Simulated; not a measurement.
# Optical response of a layer of InGaSe2 (model structure), part 2 of 3

A sheet has no bulk dielectric constant, so the results for InGaSe2 (model structure) are given per area. The structure is a model built here, which may or may not match a known phase.

DFT, PBE, plane-wave PAW, default files, scalar-relativistic, independent-particle optical response without local fields.

So far: Starting point; Relaxation.

**3. Ground state and bands**

The self-consistent density comes first; it also tells whether there is a gap, which decides the occupations and the need for a Drude term.

This step: DFT, PBE, plane-wave PAW, default files, scalar-relativistic, ground state.

input.yaml

```yaml
crystal:
  lattice:
    - [3.9426858293, 0.0, 0.0]
    - [1.9713429146, 3.4144660873, 0.0]
    - [0.0, 0.0, 33.642666337]
  atoms:
    - { symbol: In, position: [0.0, 0.0, 0.3460487238] }
    - { symbol: Se, position: [0.6666666667, 0.6666666667, 0.3860884109] }
    - { symbol: Se, position: [0.6666666667, 0.6666666667, 0.2338183889] }
    - { symbol: Ga, position: [0.0, 0.0, 0.2672606172] }
  periodic: [true, true, false]
kpoints:
  mp_grid: { grid: [8, 8, 1] }
  band_path:
    path:
      - [0.0, 0.0, 0.0]
      - [0.0, -0.5, 0.0]
      - [0.33333333, -0.33333333, 0.0]
      - [0.0, 0.0, 0.0]
    npoints: 20
scf:
  occupations: { method: fermi_dirac, width: 0.05 }
  n_extra_bands: 8
hamiltonian:
  xc: pbe
  pseudopotentials: { kind: paw }
output:
  forces: true
  stress: true
  populations: true
  write_bands: true
  write_density: true
  write_potential: true
  elf: true
  volumetric_format: npy
```

Command:

```
$ dft run input.yaml --threads 4 --pin off --max-ram 8192MiB --backend cpu --events-out ev --progress --plain --runs-dir out
```

Numbers of over 12 decimals in the logs are rounded to 6 here.

Log:

```text
[...]
Crystal: 4 atoms, lattice volume = 452.903 Å³
Basis set: ecut = 420 eV, 8981 PW (Γ), exchange–correlation on 54×54×450 points (8 copies of the dense FFT grid, shifted against one another)
Bands: 37, of which v1, the nominal top of the filled ones, is band 29 counted from 1 (28 counted from 0)
Symmetry: 6 space group operations
[...]
k-points: 10 of 64 (time reversal used)
[...]
SCF iter   1: F=—  HF=-20321.157188 eV  |F-HF|=—  |Δ(HF+E_count)|=         —  Δρ=1.20e-3  dr2=6.13e-2  ethr=1.77e-3  ⟨swp⟩=11.1  Hψ=2105  notcnv=0  defer=8
[...]
SCF iter   8: F=-20321.150412 eV  HF=-20321.150412 eV  |F-HF|=7.08e-8  |Δ(HF+E_count)|=   7.53e-7  Δρ=2.80e-6  dr2=4.37e-8  ethr=1.72e-10  ⟨swp⟩=24.5  Hψ=3719  notcnv=0
SCF 1 converged in 8 iterations: F = -20321.150412 eV  dr2 = 4.37e-8
  Residual-converged pass: ⟨swp⟩=1.1  Hψ=411  notcnv=0  max |occ|·‖R‖ = 6.5e-9 eV (tolerance 1.0e-8 eV)  dr2=4.37e-8  dr2_onsite=2.06e-8  max |Δocc| = 2.7e-20
[...]
NSCF: frozen V_eff on 61 k-points
WARN: The input density's exchange-correlation potential varies sharply where the density is thin. Do not read a vacuum level from v_tot or v_xc, or from such a field of the output density. On a cell that repeats whose density bears no net charge and no dipole along the vacuum's axis use v_es (v_loc + v_h of the components); under efield.dipole_correction with no amplitude use v_es + v_field, which holds any external [...]
SCF converged after 8 iterations
Free energy (F): -20321.150412 eV
[...]
Internal energy: -20321.150412 eV  (E = F + TS)
E sigma→0 (E₀):  -20321.150412 eV
Entropy (-TS):   -0.000000 eV (-0.000 meV/atom)
Fermi energy:    -5.147553 eV
[...]
--- Forces (eV/Å), atoms counted from 1 ---
  atom   1  In    -0.00000000    -0.00000000    -0.00174808
  atom   2  Se     0.00000000     0.00000000     0.00198374
  atom   3  Se     0.00000000     0.00000000     0.00074419
  atom   4  Ga    -0.00000000    -0.00000000    -0.00094391
  max |Σ_I F_I| component: 3.59e-5 eV/Å
--- 2D stress c σ (N/m, compression-positive) ---
        0.007288      -0.000000       0.000000
       -0.000000       0.007288       0.000000
        0.000000       0.000000       0.000000
  P = ½ c Tr σ = 0.0073 N/m
--- Band table (eV; the first three rows and the last of 10) ---
  k-point 0: bands = [... 25 lower, -6.7407, -6.1148, -6.1148, -5.9895, -4.5098, -3.0124, -1.2390, -1.2390, ... 4 higher]
  k-point 1: bands = [... 25 lower, -6.9400, -6.9277, -6.2970, -5.8998, -3.7600, -2.3919, -1.6959, -1.0004, ... 4 higher]
  k-point 2: bands = [... 25 lower, -7.7096, -7.3518, -6.6846, -6.0204, -3.5032, -2.7905, -1.1346, -0.8722, ... 4 higher]
  k-point 9: bands = [... 25 lower, -8.5891, -7.8801, -7.2375, -7.0706, -3.2233, -2.8828, -1.6169, -0.6135, ... 4 higher]
  the weakly bound empty levels are not read free of the cell's end (no_gap_told)
--- Löwdin populations: 4 sites ---
  site symbol       q [e]
     0     In     12.7013
     1     Se     16.1819
     2     Se     16.0556
     3     Ga     12.9411
  spilling = 0.002071 (of n_electrons = 58.000000)
```

The job ended after 14 s (4 threads of Arm Neoverse V2, shared host; peak memory 1.1 GiB).

This step gave:

| Item | Value |
| --- | --- |
| free energy | -20321.1504 eV |
| Fermi energy | -5.148 eV |
| gap by band count | 1.390 eV |
| electrons | 58 |
| symmetry operations | 6 |
| gap on the path | 1.385 eV |
| least direct gap on the path | 1.480 eV |

There is a gap, 1.38 eV on the path, so no carriers' term is needed.

The electronic bands at the labelled points (eV, zero at the Fermi level; v1 is the highest filled band, c1 the lowest empty one):

| point | v4 | v3 | v2 | v1 | c1 | c2 | c3 | c4 |
| --- | --- | --- | --- | --- | --- | --- | --- | --- |
| Γ | -1.59 | -0.97 | -0.97 | -0.84 | 0.64 | 2.13 | 3.91 | 3.91 |
| halfway | -2.56 | -2.20 | -1.54 | -0.87 | 1.64 | 2.36 | 4.01 | 4.28 |
| M | -2.68 | -2.35 | -2.00 | -1.82 | 1.22 | 1.74 | 3.36 | 3.92 |
| halfway | -3.11 | -2.74 | -2.14 | -1.84 | 1.87 | 2.13 | 3.63 | 4.08 |
| K | -3.60 | -2.62 | -2.06 | -2.02 | 1.85 | 2.32 | 3.54 | 4.50 |
| halfway | -2.75 | -2.50 | -2.06 | -0.93 | 2.12 | 2.77 | 3.52 | 4.41 |
| Γ | -1.59 | -0.97 | -0.97 | -0.84 | 0.64 | 2.13 | 3.91 | 3.91 |

ELF in the ca plane at fractional y = 0.000, with atoms of In and Ga within 0.2 Å of it. It is the smooth field of the valence electrons, not physical close to the nuclei.

Ten even steps from '0' (0.00) to '9' (0.71), each cell a mean:
```
00000000000000000001232002584200132100000000
00000000000000000012333234685332323321000000
00000000000000001245675434565333346654210000
00000000000000013678998642222223589998531000
00000000000000125799998631000124799999742000
00000000000000024789998631101124689998642000
00000000000000012467887543444333468876420000
00000000000000000123554334685333334432100000
00000000000000000001232113684311232210000000
00000000000000000001231112584200032100000000
```
Atoms in or near the plane, at fractional coordinates: In at (0.35, 0.00), Ga at (0.27, 0.00).

Electrostatic potential energy in the ca plane at fractional y = 0.000, with atoms of In and Ga within 0.2 Å of it. With pseudopotentials it is smooth inside the atoms' cores, unlike the true potential.

Ten even steps from '0' (-34 eV) to '9' (0 eV), each cell a mean:
```
99999999999999999999851112575000016899999999
99999999999999999999874224787300158999999999
99999999999999999999887777898765678999999999
99999999999999999998888889999888888889999999
99999999999999999998778899999999887889999999
99999999999999999998888899999998888889999999
99999999999999999999888888998877888899999999
99999999999999999999886446888632478999999999
99999999999999999999862112686100037899999999
99999999999999999999841111475000016899999999
```
Atoms in or near the plane, at fractional coordinates: In at (0.35, 0.00), Ga at (0.27, 0.00).

**4. Spectrum**

The spectrum is a sum over vertical transitions between filled and empty bands at the fixed density, so many empty bands are needed.

This step: DFT, PBE, plane-wave PAW, default files, scalar-relativistic, independent-particle optical response without local fields.

input.yaml, the sections that differ from step 3:

```yaml
kpoints:
  mp_grid: { grid: [8, 8, 1] }
scf:
  occupations: { method: fixed }
output:
  optics:
    e_range: [0, 10]
    de: 0.05
    sigma: 0.1
    nscf_kmesh: { grid: [15, 15, 1] }
    bands: { spectra_wanted_up_to: 10 }
# crystal, hamiltonian: as in step 3
```

Log:

```text
[...]
Crystal: 4 atoms, lattice volume = 452.903 Å³
Basis set: ecut = 420 eV, 8981 PW (Γ)
Bands: 35, of which v1, the nominal top of the filled ones, is band 29 counted from 1 (28 counted from 0)
Symmetry: 6 space group operations
[...]
k-points: 10 of 64 (time reversal used)
[...]
SCF iter   1: F=—  HF=-20321.158902 eV  |F-HF|=—  |Δ(HF+E_count)|=         —  Δρ=1.14e-3  dr2=5.88e-2  ethr=1.77e-3  ⟨swp⟩=6.8  Hψ=1370  notcnv=0  defer=40
[...]
SCF iter  14: F=-20321.150477 eV  HF=-20321.150477 eV  |F-HF|=1.89e-10  |Δ(HF+E_count)|=  1.60e-10  Δρ=8.90e-9  dr2=1.29e-12  ethr=1.00e-12  ⟨swp⟩=19.7  Hψ=1751  notcnv=0
SCF 1 converged in 14 iterations: F = -20321.150477 eV  dr2 = 1.29e-12
[...]
output.optics: what the bands over the 67 summed would add to eps1, eps2 and the energy-loss function is held between a lower and an upper bound (8 Lanczos steps). eps1, eps2 and their loss function (loss_summed_bands) are given on every row as the summed bands alone make them. Along an axis, on a row where the two bounds hold the loss function to about 1 % of the greater of itself and 0.5 % of |1/eps|, its cell (loss_completed) is given, with the completed eps1 and eps2 that it is formed of (a cell that is left empty reads nan in the table and null in the record). The two bounds hold it so along every axis on all 201 rows up to 10.000 eV. [rest of the remark cut]
SCF converged after 14 iterations
Free energy (F): -20321.150477 eV
[...]
Internal energy: -20321.150477 eV  (E = F + TS)
E sigma→0 (E₀):  -20321.150477 eV
Fermi energy:    -5.899723 eV
[...]
--- Band table (eV; the first three rows and the last of 10) ---
  k-point 0: bands = [... 25 lower, -6.7406, -6.1146, -6.1146, -5.9894, -4.5097, -3.0123, -1.2389 (-1.2389°), -1.2389 (-1.2389°), ... 2 higher]
  k-point 1: bands = [... 25 lower, -6.9399, -6.9276, -6.2969, -5.8997, -3.7599, -2.3917, -1.6957 (-1.6957°), -1.0003 (-1.0003°), ... 2 higher]
  k-point 2: bands = [... 25 lower, -7.7094, -7.3517, -6.6844, -6.0203, -3.5032, -2.7903, -1.1345 (-1.1344°), -0.8720 (-0.8720°), ... 2 higher]
  k-point 9: bands = [... 25 lower, -8.5889, -7.8800, -7.2374, -7.0705, -3.2232, -2.8827, -1.6168, -0.6134, ... 2 higher]
  ° read free of the cell's end (the report's vacuum.weakly_bound_levels)
```

Run time: 87 s. Hardware: 4 threads; peak memory 1.5 GiB; 5.6 min of CPU time.

Numbers from this step:

- static polarisability along x: 5.142 Å
- onset (0.5 % absorbance, or the direct gap if higher): 1.640 eV
- strongest absorbance peak: 3.913 eV
- peak absorbance: 33.45 %
- least direct gap on the mesh: 1.480 eV
- bands summed: 67
- spectra valid up to: 15.11 eV
- program's estimate of the k-sum error in Im epsilon: 0.13 %
- electrons in the f-sum: 19.35

Absorbance of the free sheet, E ∥ x or y against photon energy; read off at these points:

photon energy (eV), absorbance of the free sheet, E ∥ x or y (%) and a bar:
```
    1.250        0.0 
    1.500        0.1 
    1.750        0.7 #
    2.000        0.7 #
    2.250        1.9 ##
    2.500        3.6 ###
    2.750        4.1 ####
    3.000        4.3 ####
    3.250        9.2 ########
    3.500       10.8 ##########
    3.750       22.9 #####################
    3.900       33.4 ##############################
    4.000       30.2 ###########################
    4.250       19.7 ##################
    4.500       18.6 #################
    4.750       16.9 ###############
    5.000       15.2 ##############
    5.250       16.0 ##############
    5.500       13.6 ############
    5.750       15.1 ##############
    6.000       20.8 ###################
    6.250       17.6 ################
    6.500       16.7 ###############
    6.750       16.6 ###############
    7.000       12.6 ###########
    7.250       10.8 ##########
    7.500        9.1 ########
    7.750        8.9 ########
    8.000        9.0 ########
    8.250        7.0 ######
    8.500        6.0 #####
    8.750        7.7 #######
    9.000        7.6 #######
    9.250        7.8 #######
    9.500        6.2 ######
    9.750        7.5 #######
   10.000        6.5 ######
```

Im polarisability per area, E ∥ x or y against photon energy; read off at these points:

photon energy (eV), Im polarisability per area, E ∥ x or y (Å) and a bar:
```
    1.250        0.0 
    1.500        0.1 
    1.750        0.6 #
    2.000        0.5 #
    2.250        1.3 ##
    2.500        2.3 ###
    2.750        2.5 ###
    3.000        2.4 ###
    3.250        5.0 #######
    3.500        5.5 ########
    3.750       13.2 ##################
    3.900       21.7 ##############################
    4.000       17.9 #########################
    4.250        9.2 #############
    4.500        8.1 ###########
    4.750        6.8 #########
    5.000        5.7 ########
    5.250        5.8 ########
    5.500        4.5 ######
    5.750        4.9 #######
    6.000        7.0 ##########
    6.250        5.5 ########
    6.500        4.9 #######
    6.750        4.7 ######
    7.000        3.3 #####
    7.250        2.7 ####
    7.500        2.1 ###
    7.750        2.0 ###
    8.000        2.0 ###
    8.250        1.4 ##
    8.500        1.2 ##
    8.750        1.5 ##
    9.000        1.4 ##
    9.250        1.4 ##
    9.500        1.1 ##
    9.750        1.3 ##
   10.000        1.1 ##
```

Re polarisability per area, E ∥ x or y against photon energy:

```
photon energy (eV)  Re polarisability per area, E ∥ x or y (Å)
              0.00                                        5.14
              0.25                                        5.16
              0.50                                        5.23
              0.75                                        5.34
              1.00                                        5.51
              1.25                                        5.77
              1.50                                        6.30
              1.75                                        6.47
              2.00                                        6.82
              2.25                                        7.96
              2.50                                        7.92
              2.75                                        7.51
              3.00                                        8.75
              3.25                                        9.99
              3.50                                        10.7
              3.75                                        15.1
              4.00                                       -2.03
              4.25                                       -1.61
              4.50                                       -1.56
              4.75                                       -2.00
              5.00                                       -1.22
              5.25                                       -1.38
              5.50                                       -1.56
              5.75                                       0.517
              6.00                                       -1.08
              6.25                                       -2.65
              6.50                                       -2.34
              6.75                                       -3.50
              7.00                                       -3.43
              7.25                                       -3.15
              7.50                                       -2.70
              7.75                                       -2.43
              8.00                                       -2.27
              8.25                                       -2.30
              8.50                                       -1.77
              8.75                                       -1.68
              9.00                                       -1.45
              9.25                                       -1.79
              9.50                                       -1.55
              9.75                                       -1.50
             10.00                                       -1.72
```

The most distinct maxima of the absorbance of the free sheet, E ∥ x or y lie at 3.90 and 6.00 eV, the highest at 3.9 eV. 

[end of part 2 of 3]

[Logs are printed without paths, hosts, clocks, repeated set-up lines and the standing remarks that a program may print on its own settings, such as how far it seeks lower states.]

[Hosts, paths, dates, database ids (printed as entryN), source tags and the programs' standing remarks are cut or masked in the printed files.]
